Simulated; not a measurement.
## Bilayer VCl2O: surface electronic structure

How far below the vacuum do the levels of bilayer VCl2O lie, and where along the normal do they sit?

Main program and level: unnamed code; DFT, PBEsol+U, plane-wave PAW, default files, scalar-relativistic.

## Step 1: The structure

It takes space group Immm (No. 71, orthorhombic). Conventional cell: a = 3.518 Å, b = 3.642 Å, c = 13.089 Å, α = 90.00°, β = 90.00°, γ = 90.00°. V has 2 O at 1.82 Å and 4 Cl at 2.42 Å nearest. Nearest to Cl lie 2 V at 2.42 Å. Nearest to O lie 2 V at 1.82 Å. Farther neighbours and most contacts between anions are not listed.

## Step 2: The crystal that the slab is cut from

The crystal itself, as given and without relaxation, is the reference for what the surface changes.

File input.yaml:

```yaml
crystal:
  lattice:
    - [-1.758944, 1.82108, 6.544549]
    - [1.758944, -1.82108, 6.544549]
    - [1.758944, 1.82108, -6.544549]
  atoms:
    - { symbol: V, position: [0.5, 0.0, 0.5], spin: 2.0 }
    - { symbol: Cl, position: [0.372818, 0.372818, 0.0] }
    - { symbol: Cl, position: [0.627182, 0.627182, 0.0] }
    - { symbol: O, position: [0.0, 0.0, 0.0] }
magnetization:
  spin_polarized: true
kpoints:
  mp_grid: { grid: [10, 10, 10] }
scf:
  occupations: { method: fermi_dirac, width: 0.02 }
  n_extra_bands: 4
hamiltonian:
  xc: pbesol
  pseudopotentials: { kind: paw }
  hubbard: [{ species: V, l: d, u_eff: 3.25 }]
output:
  forces: true
  stress: true
```

Started as:

```bash
> dft run input.yaml --threads 4 --pin off --max-ram 12288MiB --backend cpu --events-out ev --progress --plain --runs-dir out
```

Numbers of over 12 decimals in the logs are rounded to 6 here.

What it wrote:

```text
Warning: the band count 21 (scf.n_extra_bands) hosts the net moment |M| = 2.0000 μB (N_el = 33) but caps the reachable moment at 2·n_bands − N_el = 9.0000 μB, below the 22 bands that the automatic rule leaves for it — a moment growing past the seed, or the majority channel's smearing tail, pins there with fewer empty majority states than that count leaves; raise or omit scf.n_extra_bands unless the cap is intended
basis.fft_grid_basis auto: the FFT boxes are laid along the combinations [[1, 0, 1], [0, 1, 1], [0, 0, 1]] of the cell's own vectors, 3.642, 3.518 and 7.017 Å long. The dense box has 25×24×48 points. Along the cell's own vectors, as sized, it would have 48×48×48, 3.84 times as many. Of the 8 symmetry operations that the crystal satisfies within crystal.symmetry.tolerance (time reversal apart; of a slab, those that ke [...]
V: projections on atomic orbitals take those of the free atom [Ne] 3s2 3p6 3d3 4s2, of charge +0.00 (hamiltonian.pseudopotentials.projection_atoms); the dataset's partial waves leave at most 5.8e-7 of an orbital's norm unspanned inside its sphere
Cl: projections on atomic orbitals take those of the free atom [Ne] 3s2 3p5, of charge +0.00 (hamiltonian.pseudopotentials.projection_atoms); the dataset's partial waves leave at most 2.1e-7 of an orbital's norm unspanned inside its sphere
O: projections on atomic orbitals take those of the free atom [He] 2s2 2p4, of charge +0.00 (hamiltonian.pseudopotentials.projection_atoms); the dataset's partial waves leave at most 1.9e-8 of an orbital's norm unspanned inside its sphere
scf.n_extra_bands = 4 over 17 filled bands (N_el = 33.0): the run solves 21 bands
Engine: dft, x86_64-unknown-linux-gnu
Pseudopotentials: kind: paw
Pseudopotential: V, paw, valence charge 13, recommended cutoff 420 eV (normal), V.paw
Pseudopotential: Cl, paw, valence charge 7, recommended cutoff 420 eV (normal), Cl.paw
Pseudopotential: O, paw, valence charge 6, recommended cutoff 420 eV (normal), O.paw
Functional definition: PBEsol
  exchange = pbesol_x
  correlation = pbesol_c
Crystal: 4 atoms, lattice volume = 83.853 Å³
Basis set: ecut = 420 eV, 1639 PW (Γ), FFT grids on a1+a3, a2+a3, a3, exchange–correlation on 50×48×96 points (8 copies of the dense FFT grid, shifted against one another)
Bands: 21, of which v1, the nominal top of the filled ones, is band 17 counted from 1 (16 counted from 0)
Symmetry: 8 space group operations
Space group: Immm (ITA 71), of the structure as read, at distance tolerance 4.4e-5 Å
Magnetic group: BNS 71.533 (UNI 631), of the structure as read, at distance tolerance 4.4e-5 Å
k-points: 171 of 1000
Non-local potential: V, projectors of the file, l = 0: 3, l = 1: 2, l = 2: 3, l = 3: 1
Non-local potential: Cl, projectors of the file, l = 0: 2, l = 1: 2, l = 2: 2
Non-local potential: O, projectors of the file, l = 0: 2, l = 1: 2, l = 2: 1
PAW form: soft (Blöchl's): semilocal exchange-correlation on the pseudo side does not see the compensation charge
PAW frozen core: V, regenerated for the run's functional, and the local potential with it (the file was generated under x = pbe(κ = 0.804, μ = 0.219515), c = pbe(β = 0.066725))
PAW frozen core: Cl, regenerated for the run's functional, and the local potential with it (the file was generated under x = pbe(κ = 0.804, μ = 0.219515), c = pbe(β = 0.066725))
PAW frozen core: O, regenerated for the run's functional, and the local potential with it (the file was generated under x = pbe(κ = 0.804, μ = 0.219515), c = pbe(β = 0.066725))
PAW one-centre angular grid: V, 590 points (default); XC on 64 Gauss nodes
PAW one-centre angular grid: Cl, 110 points (default); XC on 64 Gauss nodes
PAW one-centre angular grid: O, 110 points (default); XC on 64 Gauss nodes
Initial density: superposition of atomic densities (chi_scale 0.1, normalization cell, long waves kept (reshape's long-wave potential 0.11 eV rms))
Starting moments: Σ|m| = 2 μB on 1 of 4 sites
Initial wavefunctions: pseudopotential atomic-orbital guess
Functional: x = pbesol(κ = 0.804, μ = 0.123457), c = pbesol(β = 0.046)
SCF iter   1: F=—  HF=-5568.813942 eV  |F-HF|=—  |Δ(HF+E_count)|=         —  Δρ=4.45e-2 (↑4.45e-2 ↓3.80e-2)  dr2=8.94e0  dr2_m=3.49e-1  M=1.054 μB ∫|m|=2.828 μB  β_m=0.30  ethr=3.10e-3  ⟨swp⟩=6.4  Hψ=33725  notcnv=0
preconditioner: auto → Kerker (q_TF=auto, 2.336 Å⁻¹)  [metal: Δε(μ)=0.003 eV  Ē_g=7.841 eV  σ=0.020 eV  W_gap=0.04  n_scr=20 (ndim 8)  ℏωp=20.3 eV  f_vac=0.137  D(μ)=2.35/eV (n_scr^D=16)]
spin=Collinear: Kerker preconditioning applied to the charge; magnetization (m = ρ↑ − ρ↓) channel mixes plain (no charge-response kernel on spin).
SCF iter   2: F=—  HF=-5568.465692 eV  |F-HF|=—  |Δ(HF+E_count)|=   3.48e-1  Δρ=3.39e-2 (↑3.39e-2 ↓2.18e-2)  dr2=1.28e0  dr2_m=3.86e-1  M=1.000 μB ∫|m|=2.154 μB  β_m=0.30  ethr=3.10e-3  ⟨swp⟩=3.7  Hψ=17209  notcnv=0  defer=171
SCF iter   3: F=—  HF=-5568.573045 eV  |F-HF|=—  |Δ(HF+E_count)|=   1.07e-1  Δρ=2.26e-2 (↑2.26e-2 ↓1.60e-2)  dr2=7.15e-1  dr2_m=1.98e-1  M=1.000 μB ∫|m|=2.185 μB  β_m=0.30  ethr=3.10e-3  ⟨swp⟩=2.0  Hψ=9463  notcnv=0  defer=171
SCF iter   4: F=—  HF=-5568.587559 eV  |F-HF|=—  |Δ(HF+E_count)|=   1.45e-2  Δρ=1.41e-2 (↑1.41e-2 ↓1.23e-2)  dr2=1.72e-1  dr2_m=1.18e-1  M=1.000 μB ∫|m|=2.102 μB  β_m=0.30  ethr=2.17e-3  ⟨swp⟩=2.1  Hψ=11451  notcnv=0  defer=171
SCF iter   5: F=—  HF=-5568.647033 eV  |F-HF|=—  |Δ(HF+E_count)|=   5.95e-2  Δρ=1.14e-2 (↑1.14e-2 ↓1.02e-2)  dr2=5.90e-2  dr2_m=8.15e-2  M=1.000 μB ∫|m|=1.984 μB  β_m=0.30  ethr=5.22e-4  ⟨swp⟩=2.2  Hψ=11089  notcnv=0  defer=171
SCF iter   6: F=—  HF=-5568.698611 eV  |F-HF|=—  |Δ(HF+E_count)|=   5.16e-2  Δρ=9.43e-3 (↑5.69e-3 ↓9.43e-3)  dr2=4.59e-2  dr2_m=3.89e-2  M=1.000 μB ∫|m|=1.982 μB  β_m=1.00  ethr=1.79e-4  ⟨swp⟩=2.1  Hψ=11699  notcnv=0  defer=171
SCF iter   7: F=—  HF=-5568.733453 eV  |F-HF|=—  |Δ(HF+E_count)|=   3.48e-2  Δρ=2.58e-3 (↑1.62e-3 ↓2.58e-3)  dr2=8.89e-3  dr2_m=2.24e-3  M=1.000 μB ∫|m|=1.901 μB  β_m=0.30  ethr=1.39e-4  ⟨swp⟩=3.1  Hψ=14174  notcnv=0  defer=171
SCF iter   8: F=—  HF=-5568.753553 eV  |F-HF|=—  |Δ(HF+E_count)|=   2.01e-2  Δρ=2.39e-3 (↑2.39e-3 ↓2.19e-3)  dr2=2.20e-3  dr2_m=3.58e-3  M=1.000 μB ∫|m|=1.850 μB  β_m=0.30  ethr=2.69e-5  ⟨swp⟩=2.1  Hψ=11823  notcnv=0  defer=171
Mixer restart at iter 8: flushing history
spin-set hold released at iteration 8 (site moments contracting): the magnetisation degrees of freedom join the quasi-Newton model from the next iteration; the mixer history was flushed
SCF iter   9: F=—  HF=-5568.763978 eV  |F-HF|=—  |Δ(HF+E_count)|=   1.04e-2  Δρ=3.00e-3 (↑3.00e-3 ↓1.86e-3)  dr2=2.68e-3  dr2_m=4.40e-3  M=1.000 μB ∫|m|=1.806 μB  β_m=0.65  ethr=6.66e-6  ⟨swp⟩=1.8  Hψ=9282  notcnv=0  defer=171
SCF iter  10: F=—  HF=-5568.783131 eV  |F-HF|=—  |Δ(HF+E_count)|=   1.92e-2  Δρ=3.35e-3 (↑7.74e-4 ↓3.35e-3)  dr2=1.19e-2  dr2_m=1.61e-3  M=1.000 μB ∫|m|=1.697 μB  β_m=0.63  ethr=6.66e-6  ⟨swp⟩=2.5  Hψ=15595  notcnv=0  defer=171
SCF iter  11: F=—  HF=-5568.784815 eV  |F-HF|=—  |Δ(HF+E_count)|=   1.68e-3  Δρ=1.91e-3 (↑1.91e-3 ↓1.07e-3)  dr2=9.27e-4  dr2_m=1.67e-3  M=1.000 μB ∫|m|=1.607 μB  β_m=0.82  ethr=6.66e-6  ⟨swp⟩=2.1  Hψ=14889  notcnv=0  defer=171
SCF iter  12: F=—  HF=-5568.786139 eV  |F-HF|=—  |Δ(HF+E_count)|=   1.32e-3  Δρ=4.46e-4 (↑4.46e-4 ↓3.81e-4)  dr2=1.95e-4  dr2_m=9.33e-5  M=1.000 μB ∫|m|=1.553 μB  β_m=0.80  ethr=2.81e-6  ⟨swp⟩=2.1  Hψ=13753  notcnv=0  defer=171
SCF iter  13: F=—  HF=-5568.786211 eV  |F-HF|=—  |Δ(HF+E_count)|=   7.18e-5  Δρ=1.84e-4 (↑1.03e-4 ↓1.84e-4)  dr2=1.84e-5  dr2_m=1.18e-5  M=1.000 μB ∫|m|=1.537 μB  β_m=0.84  ethr=5.92e-7  ⟨swp⟩=2.0  Hψ=13415  notcnv=0  defer=171
SCF iter  14: F=—  HF=-5568.786226 eV  |F-HF|=—  |Δ(HF+E_count)|=   1.53e-5  Δρ=7.59e-5 (↑7.59e-5 ↓3.52e-5)  dr2=8.43e-6  dr2_m=1.41e-6  M=1.000 μB ∫|m|=1.530 μB  β_m=0.92  ethr=5.57e-8  ⟨swp⟩=2.0  Hψ=11303  notcnv=0  defer=171
SCF iter  15: F=—  HF=-5568.786227 eV  |F-HF|=—  |Δ(HF+E_count)|=   1.06e-6  Δρ=1.14e-5 (↑1.14e-5 ↓7.94e-6)  dr2=1.11e-6  dr2_m=2.59e-8  M=1.000 μB ∫|m|=1.529 μB  β_m=0.96  ethr=2.56e-8  ⟨swp⟩=2.0  Hψ=11705  notcnv=0  defer=171
SCF iter  16: F=—  HF=-5568.786227 eV  |F-HF|=—  |Δ(HF+E_count)|=   4.22e-8  Δρ=1.07e-5 (↑1.07e-5 ↓4.80e-6)  dr2=4.59e-7  dr2_m=1.30e-8  M=1.000 μB ∫|m|=1.529 μB  β_m=0.98  ethr=3.37e-9  ⟨swp⟩=1.8  Hψ=9179  notcnv=0  defer=171
SCF iter  17: F=-5568.786227 eV  HF=-5568.786227 eV  |F-HF|=2.23e-10  |Δ(HF+E_count)|=   3.88e-8  Δρ=2.85e-6 (↑2.85e-6 ↓2.36e-6)  dr2=2.78e-8  dr2_m=1.35e-9  M=1.000 μB ∫|m|=1.529 μB  ethr=3.03e-10  ⟨swp⟩=2.8  Hψ=24514  notcnv=0
SCF 1 converged in 17 iterations: F = -5568.786227 eV  dr2 = 2.78e-8
  greatest PAW one-centre occupation: 1.000 electrons in one spin orbital (limit 2), on the V atom at site 0 (counted from 0), in its partial waves of l = 0
SCF converged after 17 iterations
Magnetization: 1.0000 μB (17.0000 up, 16.0000 down)
Absolute magnetization: 1.5291 μB (∫|ρ↑−ρ↓|, with the PAW one-centre terms)
Spin contamination: 0.0423 ħ² per cell (⟨S²⟩ above its minimum at these occupations)
Per-site moments (μB) at R_I (Å): [(0.876599, 0.7511955), (-0.037309, 0.998991), (-0.037309, 0.998991), (-0.146319, 0.7511955)]
Free energy (F): -5568.786227 eV
Harris-Foulkes:  -5568.786227 eV  (|F-HF|=2.23e-10)
Internal energy: -5568.786227 eV  (E = F + TS)
E sigma→0 (E₀):  -5568.786227 eV
Fermi energy:    3.008226 eV
--- Per-component energies (eV) ---
  E_band       = -400.154742
  E_kinetic    = 825.071301
  E_local      = -3425.042220  (includes V_loc(G=0)·N_el)
  E_nonlocal   = 58.069996
  E_hartree    = 1430.190096
  E_xc         = -411.277729
  E_vxc        = -497.016952  (∫ρ·V_xc dr)
  E_hubbard    = 2.666481  (on-site DFT+U / exact-exchange correction)
  E_vhub       = 0.002048  (the Hubbard potential's part of the band-sum identity)
  E_paw        = -2518.745690  (= ΣΔE_a)
  E_vpaw       = -221.621874  (= ΣTr[D̂ρ^β])
  E_aug_tail   = 0.002840  (compensation charges beyond the density's cutoff)
  E_ewald      = -1530.063133
  E_core_change = 0.341831  (= ΣΔE_core)
  E_smearing   = -0.000000  (= −TS)
  E_closure    = -0.000000  (closes the sum)
  Σ components = -5568.786227   (vs F -5568.786227, Δ=0.00e0)
--- Forces (eV/Å), atoms counted from 1 ---
  atom   1  V     -0.00000000     0.00000000    -0.00000000
  atom   2  Cl     0.00000000     0.00000000     0.36521167
  atom   3  Cl    -0.00000000     0.00000000    -0.36521167
  atom   4  O     -0.00000000     0.00000000     0.00000000
  max |Σ_I F_I| component: 5.57e-29 eV/Å
--- Stress (GPa, compression-positive) ---
       -2.838911       0.000000       0.000000
        0.000000      -6.411019      -0.000000
        0.000000      -0.000000      -2.429806
  P = ⅓ Tr σ = -3.8932 GPa (-38.932 kbar)
Occupation matrices written to <dir>
```

The job ended after 8.5 s (4 threads of AMD EPYC 9R14 (Zen 4), shared host; peak memory 0.98 GiB; 32 s of CPU time).

Numbers from this step:

```yaml
free_energy: -5568.7862 eV
fermi_energy: 3.008 eV
gap_by_band_count: 0.8776 eV
magnetization: 1.0000 μB
absolute_magnetization: 1.529 μB
site_moments: 0.8766, -0.03731, -0.03731, -0.1463 μB
symmetry_operations: 8
pressure: -3.893 GPa
```

At this lattice the functional leaves a pressure of -3.9 GPa, which narrows the bands against the functional's own equilibrium.

The run ends at a pressure of -3.89 GPa, with forces up to 0.37 eV/Å.

(Part 1 of 4 ends here.)

[Logs are printed without paths, hosts, clocks, repeated set-up lines and the standing remarks that a program may print on its own settings, such as how far it seeks lower states.]

[Hosts, paths, dates, database ids (printed as entryN), source tags and the programs' standing remarks are cut or masked in the printed files.]

[Maps of the electrostatic potential energy from the program leave out the sawtooth potential of an applied field or a dipole correction, so their vacuum need not be flat; work functions include it.]
